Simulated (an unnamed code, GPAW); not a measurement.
# MgI2 (model structure) sheet: optical absorption

A sheet has no bulk dielectric constant, so the results for MgI2 (model structure) are given per area. The structure is a model built here, which may or may not match a known phase. The cell is first relaxed with the unnamed code.

Calculated with GPAW 26.7.0; DFT, revPBE, plane-wave PAW (GPAW data sets), scalar-relativistic, RPA, optical limit.

## (1) Set-up

The cell holds 3 atoms: 2 I and 1 Mg. Its edges and angles: a = 4.323 Å, b = 4.323 Å, c = 30.600 Å, α = 90.0°, β = 90.0°, γ = 60.0°. All Cd replaced by Mg in a single layer of CdI2. Vacuum lies along c. The height across the vacuum is the one that the program set for its solve, not the one typed.

## (2) Relaxation

Spectra hang on bond lengths, so the cell is first brought to its minimum.

This step: DFT, revPBE, plane-wave PAW, default files, scalar-relativistic, relaxation (unnamed code).

File input.yaml:

```yaml
crystal:
  lattice:
    - [4.3230586217, 0.0, 0.0]
    - [2.1615293109, 3.7438785885, 0.0]
    - [0.0, 0.0, 19.42214369]
  atoms:
    - { symbol: I, position: [0.6666666667, 0.6666666667, 0.41246465] }
    - { symbol: I, position: [0.3333333333, 0.3333333333, 0.58753535] }
    - { symbol: Mg, position: [0.0, 0.0, 0.5] }
  periodic: [true, true, false]
kpoints:
  mp_grid: { grid: [6, 6, 1] }
scf:
  occupations: { method: fermi_dirac, width: 0.05 }
hamiltonian:
  xc: revpbe
output:
  forces: true
  stress: true
relax:
  f_tol: 0.02
  max_steps: 50
  cell: {}
```

Started as:

```console
$ dft run input.yaml --threads 1 --pin off --max-ram 4096MiB --backend cpu --events-out ev --progress --plain --runs-dir out
```

Numbers of over 12 decimals in the logs are rounded to 6 here.

What it wrote:

```text
Warning: crystal.periodic: the lattice vector that does not repeat stood 0.000° off the slab's normal, 19.422 Å along it as the deck builds it. The run solves the slab on a vector along the normal, 30.600 Å long, with every atom where it was (on the deck's vector they left 16.02 Å outside them, and the widest stretch free of ions among them is 1.70 Å). A fractional position that the run reports is one of the run's ce [...]
crystal.periodic: the lattice vector that does not repeat stood 0.000° off the slab's normal, 19.422 Å along it as the deck builds it. The run solves the slab on a vector along the normal, 30.600 Å long, with every atom where it was (on the deck's vector they left 16.02 Å outside them, and the widest stretch free of ions among them is 1.70 Å). A fractional position that the run reports is one of the run's cell, which [...]
Engine: dft, aarch64-unknown-linux-gnu
Pseudopotentials: kind: paw
Pseudopotential: I, paw, valence charge 17, recommended cutoff 420 eV (normal), I.paw
Pseudopotential: Mg, paw, valence charge 10, recommended cutoff 420 eV (normal), Mg.paw
Functional definition: revPBE
  parameter kappa = 1.245
  parameter beta = 0.066725
  exchange = pbe_x(kappa = kappa, mu = beta*pi^2/3)
  correlation = pbe_c(beta = beta)
Crystal: 3 atoms, lattice volume = 495.269 Å³
Basis set: ecut = 420 eV, 9685 PW (Γ), exchange–correlation on 60×60×432 points (8 copies of the dense FFT grid, shifted against one another)
Bands: 27, of which v1, the nominal top of the filled ones, is band 22 counted from 1 (21 counted from 0)
Symmetry: 12 space group operations
Space group: P-3m1 (ITA 164), of the structure as read, at distance tolerance 7.9e-5 Å
k-points: 7 of 36
Non-local potential: I, projectors of the file, l = 0: 2, l = 1: 2, l = 2: 2, l = 3: 2
Non-local potential: Mg, projectors of the file, l = 0: 3, l = 1: 2, l = 2: 1
PAW form: soft (Blöchl's): semilocal exchange-correlation on the pseudo side does not see the compensation charge
PAW frozen core: I, regenerated for the run's functional, and the local potential with it (the file was generated under x = pbe(κ = 0.804, μ = 0.219515), c = pbe(β = 0.066725))
PAW frozen core: Mg, regenerated for the run's functional, and the local potential with it (the file was generated under x = pbe(κ = 0.804, μ = 0.219515), c = pbe(β = 0.066725))
PAW one-centre angular grid: I, 590 points (default); XC on 64 Gauss nodes
PAW one-centre angular grid: Mg, 110 points (default); XC on 64 Gauss nodes
Initial density: superposition of atomic densities (neutral atoms: chi_scale 0, normalization atom), corrected by the library's trained network
Initial wavefunctions: pseudopotential atomic-orbital guess
Functional: x = revpbe(κ = 1.245, μ = 0.219515), c = pbe(β = 0.066725)
SCF iter   1: F=—  HF=-16967.908067 eV  |F-HF|=—  |Δ(HF+E_count)|=         —  Δρ=6.25e-4  dr2=2.15e-3  ethr=1.77e-3  ⟨swp⟩=18.1  Hψ=1538  notcnv=0
preconditioner: auto → Resta (q_TF=auto, 1.822 Å⁻¹)  ε∞=1.5  [insulator: Δε(μ)=3.708 eV  Ē_g=9.746 eV  σ=0.050 eV  W_gap=1.00  n_scr=58 (ndim 8)  ℏωp=6.7 eV  f_vac=0.761  D(μ)=0.00/eV (n_scr^D=0)  ε∞_Penn≈1.5  vacuum switching on, ρ_ref=6.9e-3 e/Å³]
SCF iter   2: F=—  HF=-16967.906191 eV  |F-HF|=—  |Δ(HF+E_count)|=   1.88e-3  Δρ=2.99e-4  dr2=4.49e-4  ethr=4.88e-6  ⟨swp⟩=4.0  Hψ=513  notcnv=0  defer=7
SCF iter   3: F=—  HF=-16967.906465 eV  |F-HF|=—  |Δ(HF+E_count)|=   2.74e-4  Δρ=8.59e-5  dr2=3.56e-5  ethr=1.02e-6  ⟨swp⟩=2.9  Hψ=373  notcnv=0  defer=7
SCF iter   4: F=—  HF=-16967.906587 eV  |F-HF|=—  |Δ(HF+E_count)|=   1.22e-4  Δρ=2.20e-5  dr2=4.93e-6  ethr=8.10e-8  ⟨swp⟩=3.1  Hψ=384  notcnv=0  defer=7
SCF iter   5: F=—  HF=-16967.906589 eV  |F-HF|=—  |Δ(HF+E_count)|=   1.32e-6  Δρ=8.00e-6  dr2=1.12e-6  ethr=1.12e-8  ⟨swp⟩=4.0  Hψ=404  notcnv=0  defer=7
SCF iter   6: F=-16967.906589 eV  HF=-16967.906589 eV  |F-HF|=2.60e-7  |Δ(HF+E_count)|=   1.09e-7  Δρ=2.53e-6  dr2=3.92e-8  ethr=2.27e-10  ⟨swp⟩=5.3  Hψ=814  notcnv=0
SCF 1 converged in 6 iterations: F = -16967.906589 eV  dr2 = 3.92e-8
  greatest PAW one-centre occupation: 1.000 electrons in one spin orbital (limit 2), on the Mg atom at site 2 (counted from 0), in its partial waves of l = 0
relax step   1: F+E_penalty+E_count = -16967.90658900 eV  Δ(F+E_penalty+E_count) = +0.000e0 eV  max|allowed force component| = 1.770e-1 eV/Å  Δτ_max = 0.0000 Å  P = -0.663 N/m  Ω = 495.269 Å³  fix = [c, alpha, beta]  reactions: c +0.000 N/m  (6 SCF iters, dr2 threshold 1.00e-7 eV, accepted)
Crystal: 3 atoms, lattice volume = 492.576 Å³
Basis set: ecut = 420 eV, 9601 PW (Γ), exchange–correlation on 60×60×432 points (8 copies of the dense FFT grid, shifted against one another)
Initial density: handed on by an earlier stage of this run
Initial wavefunctions: those handed on with the density
iter 1 solved again at ethr=9.25e-6 eV; its pass at ethr=3.10e-3 eV (dr2=4.07e-3 eV) is discarded
SCF iter   1: F=—  HF=-16967.916177 eV  |F-HF|=—  |Δ(HF+E_count)|=         —  Δρ=9.07e-4  dr2=5.64e-3  ethr=9.25e-6  ⟨swp⟩=4.0  Hψ=1279  notcnv=0
eigensolver tolerance schedule calibrated: the retry pair's looser diagonalisation under-reported the residual by θ = 0.28 (0.11/decade); ethr = c·dr2/N_el runs at the constant in force after the calibration composes with the one it found (an armed cap, an earlier calibration), c = 8.2e-2
preconditioner: auto → Resta (q_TF=auto, 1.824 Å⁻¹)  ε∞=1.5  [insulator: Δε(μ)=3.776 eV  Ē_g=9.855 eV  σ=0.050 eV  W_gap=1.00  n_scr=58 (ndim 8)  ℏωp=6.7 eV  f_vac=0.766  D(μ)=0.00/eV (n_scr^D=0)  ε∞_Penn≈1.5  vacuum switching on, ρ_ref=7.0e-3 e/Å³]
SCF iter   2: F=—  HF=-16967.915070 eV  |F-HF|=—  |Δ(HF+E_count)|=   1.11e-3  Δρ=4.01e-4  dr2=7.45e-4  ethr=9.25e-6  ⟨swp⟩=3.9  Hψ=420  notcnv=0
SCF iter   3: F=—  HF=-16967.914965 eV  |F-HF|=—  |Δ(HF+E_count)|=   1.05e-4  Δρ=2.15e-4  dr2=1.44e-4  ethr=1.39e-6  ⟨swp⟩=4.0  Hψ=390  notcnv=0
SCF iter   4: F=—  HF=-16967.915056 eV  |F-HF|=—  |Δ(HF+E_count)|=   9.18e-5  Δρ=8.17e-5  dr2=2.32e-5  ethr=2.68e-7  ⟨swp⟩=2.1  Hψ=253  notcnv=0
SCF iter   5: F=—  HF=-16967.915059 eV  |F-HF|=—  |Δ(HF+E_count)|=   2.26e-6  Δρ=1.52e-5  dr2=9.47e-7  ethr=4.34e-8  ⟨swp⟩=2.3  Hψ=251  notcnv=0
SCF iter   6: F=-16967.915059 eV  HF=-16967.915059 eV  |F-HF|=1.19e-8  |Δ(HF+E_count)|=   2.88e-7  Δρ=1.34e-6  dr2=1.44e-8  ethr=5.60e-10  ⟨swp⟩=6.9  Hψ=779  notcnv=0
SCF 2 converged in 6 iterations: F = -16967.915059 eV  dr2 = 1.44e-8
relax step   2: F+E_penalty+E_count = -16967.91505892 eV  Δ(F+E_penalty+E_count) = -8.470e-3 eV  max|allowed force component| = 7.139e-2 eV/Å  Δτ_max = 0.0541 Å  P = -0.230 N/m  Ω = 492.576 Å³  energy of the carried Pulay correction = +4.047e-5 eV  fix = [c, alpha, beta]  reactions: c -0.000 N/m  (6 SCF iters, dr2 threshold 3.00e-7 eV, accepted)
Crystal: 3 atoms, lattice volume = 489.100 Å³
Basis set: ecut = 420 eV, 9517 PW (Γ), exchange–correlation on 60×60×432 points (8 copies of the dense FFT grid, shifted against one another)
iter 1 solved again at ethr=1.14e-6 eV; its pass at ethr=3.10e-3 eV (dr2=5.03e-4 eV) is discarded
SCF iter   1: F=—  HF=-16967.918172 eV  |F-HF|=—  |Δ(HF+E_count)|=         —  Δρ=2.91e-4  dr2=3.55e-4  ethr=1.14e-6  ⟨swp⟩=3.1  Hψ=1225  notcnv=0
preconditioner: auto → Resta (q_TF=auto, 1.826 Å⁻¹)  ε∞=1.5  [insulator: Δε(μ)=3.780 eV  Ē_g=9.854 eV  σ=0.050 eV  W_gap=1.00  n_scr=58 (ndim 8)  ℏωp=6.7 eV  f_vac=0.764  D(μ)=0.00/eV (n_scr^D=0)  ε∞_Penn≈1.5  vacuum switching on, ρ_ref=7.0e-3 e/Å³]
SCF iter   2: F=—  HF=-16967.918123 eV  |F-HF|=—  |Δ(HF+E_count)|=   4.89e-5  Δρ=1.41e-4  dr2=6.52e-5  ethr=8.07e-7  ⟨swp⟩=2.1  Hψ=260  notcnv=0
SCF iter   3: F=—  HF=-16967.918213 eV  |F-HF|=—  |Δ(HF+E_count)|=   9.08e-5  Δρ=5.82e-5  dr2=2.56e-5  ethr=1.48e-7  ⟨swp⟩=4.0  Hψ=399  notcnv=0
SCF iter   4: F=—  HF=-16967.918211 eV  |F-HF|=—  |Δ(HF+E_count)|=   2.87e-6  Δρ=9.46e-6  dr2=3.86e-7  ethr=5.81e-8  ⟨swp⟩=3.1  Hψ=326  notcnv=0
SCF iter   5: F=-16967.918211 eV  HF=-16967.918211 eV  |F-HF|=1.52e-8  |Δ(HF+E_count)|=   3.39e-7  Δρ=2.15e-6  dr2=1.49e-8  ethr=6.82e-10  ⟨swp⟩=6.1  Hψ=680  notcnv=0
SCF 3 converged in 5 iterations: F = -16967.918211 eV  dr2 = 1.49e-8
relax step   3: F+E_penalty+E_count = -16967.91821095 eV  Δ(F+E_penalty+E_count) = -3.152e-3 eV  max|allowed force component| = 8.635e-3 eV/Å  Δτ_max = 0.0192 Å  P = -0.209 N/m  Ω = 489.100 Å³  energy of the carried Pulay correction = +9.305e-5 eV  fix = [c, alpha, beta]  reactions: c -0.000 N/m  (5 SCF iters, dr2 threshold 3.00e-7 eV, accepted)
[...]
relax step   4: F+E_penalty+E_count = -16967.91972882 eV  Δ(F+E_penalty+E_count) = -1.518e-3 eV  max|allowed force component| = 1.148e-2 eV/Å  Δτ_max = 0.0126 Å  P = -0.053 N/m  Ω = 483.652 Å³  energy of the carried Pulay correction = +1.762e-4 eV  fix = [c, alpha, beta]  reactions: c -0.000 N/m  (5 SCF iters, dr2 threshold 6.09e-8 eV, accepted)
[...]
relax step   5: F+E_penalty+E_count = -16967.91981086 eV  Δ(F+E_penalty+E_count) = -8.205e-5 eV  max|allowed force component| = 1.065e-4 eV/Å  Δτ_max = 0.0012 Å  P = -0.005 N/m  Ω = 482.748 Å³  energy of the carried Pulay correction = +1.901e-4 eV  fix = [c, alpha, beta]  reactions: c -0.000 N/m  (5 SCF iters, dr2 threshold 3.97e-9 eV, accepted)
Initial wavefunctions: pseudopotential atomic-orbital guess (no wavefunctions were taken with the density)
iter 1 solved again at ethr=1.98e-7 eV; its pass at ethr=3.10e-3 eV (dr2=8.70e-5 eV) is discarded
SCF iter   1: F=—  HF=-16967.919673 eV  |F-HF|=—  |Δ(HF+E_count)|=         —  Δρ=6.47e-6  dr2=3.79e-8  ethr=1.98e-7  ⟨swp⟩=6.6  Hψ=2180  notcnv=0
eigensolver tolerance schedule: the retry pair's looser diagonalisation over-reported the residual by 2293.91 of it (diagonalisation noise at 0.17 of the residual, at the tolerance the schedule requests for it); recorded, not acted on — ethr = c·dr2/N_el stays at c = 1.0e-1
preconditioner: auto → Resta (q_TF=auto, 1.830 Å⁻¹)  ε∞=1.5  [insulator: Δε(μ)=3.760 eV  Ē_g=9.871 eV  σ=0.050 eV  W_gap=1.00  n_scr=58 (ndim 8)  ℏωp=6.8 eV  f_vac=0.763  D(μ)=0.00/eV (n_scr^D=0)  ε∞_Penn≈1.5  vacuum switching on, ρ_ref=7.1e-3 e/Å³]
SCF iter   2: F=—  HF=-16967.919612 eV  |F-HF|=—  |Δ(HF+E_count)|=   6.04e-5  Δρ=2.89e-6  dr2=7.24e-9  ethr=8.62e-11  ⟨swp⟩=4.0  Hψ=514  notcnv=0
SCF iter   3: F=—  HF=-16967.919612 eV  |F-HF|=—  |Δ(HF+E_count)|=   1.47e-8  Δρ=6.44e-7  dr2=9.58e-10  ethr=1.64e-11  ⟨swp⟩=2.9  Hψ=381  notcnv=0
SCF iter   4: F=—  HF=-16967.919612 eV  |F-HF|=—  |Δ(HF+E_count)|=  8.77e-10  Δρ=1.86e-7  dr2=4.32e-10  ethr=2.18e-12  ⟨swp⟩=3.4  Hψ=421  notcnv=0
SCF iter   5: F=-16967.919612 eV  HF=-16967.919612 eV  |F-HF|=6.55e-11  |Δ(HF+E_count)|=  6.55e-11  Δρ=3.26e-8  dr2=2.93e-12  ethr=1.00e-12  ⟨swp⟩=7.4  Hψ=1191  notcnv=0
SCF 6 converged in 5 iterations: F = -16967.919612 eV  dr2 = 2.93e-12
relax step   6: F+E_penalty+E_count = -16967.91961226 eV  Δ(F+E_penalty+E_count) = +1.986e-4 eV  max|allowed force component| = 9.845e-5 eV/Å  Δτ_max = 0.0000 Å  P = -0.005 N/m  Ω = 482.748 Å³  fix = [c, alpha, beta]  reactions: c -0.000 N/m  stress off target by 4.62e-3 N/m on what of the cell is left free  SCF on the basis re-selected at this cell (its energy is not comparable with the rows above)  (5 SCF iters)
basis re-selected at this cell: Δ(F+E_penalty+E_count) = +1.986e-4 eV, ΔP = +0.001 N/m vs the last step (what re-selecting the basis moved, of the pressure what is left beyond the Pulay correction that the steps carried, after the strain that the cell walked since its last selection, with what the two solves' SCF thresholds leave and, on support functions, any second-order correction that the steps lacked; it is no m [...]
SCF converged after 5 iterations
Free energy (F): -16967.919612 eV
Harris-Foulkes:  -16967.919612 eV  (|F-HF|=6.55e-11)
Internal energy: -16967.919612 eV  (E = F + TS)
E sigma→0 (E₀):  -16967.919612 eV
Fermi energy:    -4.599398 eV
--- Per-component energies (eV) ---
  E_band       = -1615.010387
  E_kinetic    = 452.094450
  E_local      = -70664.506353  (includes V_loc(G=0)·N_el)
  E_nonlocal   = -86.910144
  E_hartree    = 34920.205657
  E_xc         = -284.919095
  E_vxc        = -293.564329  (∫ρ·V_xc dr)
  E_paw        = -9941.052271  (= ΣΔE_a)
  E_vpaw       = -862.535248  (= ΣTr[D̂ρ^β])
  E_aug_tail   = -0.000047  (compensation charges beyond the density's cutoff)
  E_ewald      = 28637.274057
  E_core_change = -0.105867  (= ΣΔE_core)
  E_smearing   = -0.000000  (= −TS)
  E_closure    = 0.000000  (closes the sum)
  Σ components = -16967.919612   (vs F -16967.919612, Δ=0.00e0)
--- Forces (eV/Å), atoms counted from 1 ---
  atom   1  I      0.00000000     0.00000000     0.00009845
  atom   2  I     -0.00000000    -0.00000000    -0.00009845
  atom   3  Mg     0.00000000     0.00000000     0.00000000
  max |Σ_I F_I| component: 1.58e-30 eV/Å
--- 2D stress c σ (N/m, compression-positive) ---
       -0.004615       0.000000       0.000000
        0.000000      -0.004615       0.000000
        0.000000       0.000000      -0.000000
  P = ½ c Tr σ = -0.0046 N/m
--- Relaxed structure (5 steps of the walk, 5 accepted, 1 SCFs on fresh bases) ---
  F+E_penalty+E_count = -16967.91961226 eV   max|allowed force component| = 9.845e-5 eV/Å   (the final SCF, on the basis selected at the relaxed cell)
  cell:  # Å, volume = 482.7476 Å³
    - [4.268060, -2.8499954341027856e-11, 0]
    - [2.134030, 3.696248, 0]
    - [0, 0, 30.600497]
  atoms:
    - { symbol: I, position: [0.666667, 0.666667, 0.262560] }
    - { symbol: I, position: [0.333333, 0.333333, 0.372141] }
    - { symbol: Mg, position: [0, 0, 0.317350] }
```

Run time: 26 s. Hardware: 1 thread of Arm Neoverse V2, shared host; peak memory 0.56 GiB.

With the open boundary the program solves in a cell lengthened to 30.6 Å along the normal; volumes below are of that cell.

Relaxation path:

| step | energy less that of the first step (eV) | largest force component (eV/Å) | volume (Å³) |
| --- | --- | --- | --- |
| 1 | 0.0000 | 0.1770 | 495.27 |
| 2 | -0.0085 | 0.0714 | 492.58 |
| 3 | -0.0116 | 0.0086 | 489.10 |
| 4 | -0.0131 | 0.0115 | 483.65 |
| 5 | -0.0132 | 0.0001 | 482.75 |
| 6* | -0.0130 | 0.0001 | 482.75 |

Relaxation steps marked * repeat the geometry before them on a plane-wave basis chosen anew for their cell, so energy and pressure can jump there.

The run keeps the 12 symmetry operations that it works with, so distortions that break them were not tested.

| cell as run | before | after | change |
| --- | --- | --- | --- |
| a (Å) | 4.323 | 4.268 | -1.3 % |
| b (Å) | 4.323 | 4.268 | -1.3 % |

The atoms that moved most (Å, along periodic axes as changes of fractional coordinates times the final cell, across vacuum about the mean position):

| atom | dx | dy | dz | length |
| --- | --- | --- | --- | --- |
| I2 | 0.000 | 0.000 | -0.024 | 0.024 |
| I1 | 0.000 | 0.000 | 0.024 | 0.024 |

Final coordinates:

```
I Mg
1.0
     4.26806    0.00000    0.00000
     2.13403    3.69625    0.00000
     0.00000    0.00000   30.60050
I Mg
2 1
Direct
  0.66667 0.66667 0.26256
  0.33333 0.33333 0.37214
  0.00000 0.00000 0.31735
```

The relaxation ends with a largest force component of 9.8e-5 eV/Å.

[end of part 1 of 2]

[Machine, clock and banner lines and Python warnings are left out of the logs.]

[Logs are printed without paths, hosts, clocks, repeated set-up lines and the standing remarks that a program may print on its own settings, such as how far it seeks lower states.]

[Hosts, paths, dates, database ids (printed as entryN), source tags and the programs' standing remarks are cut or masked in the printed files.]
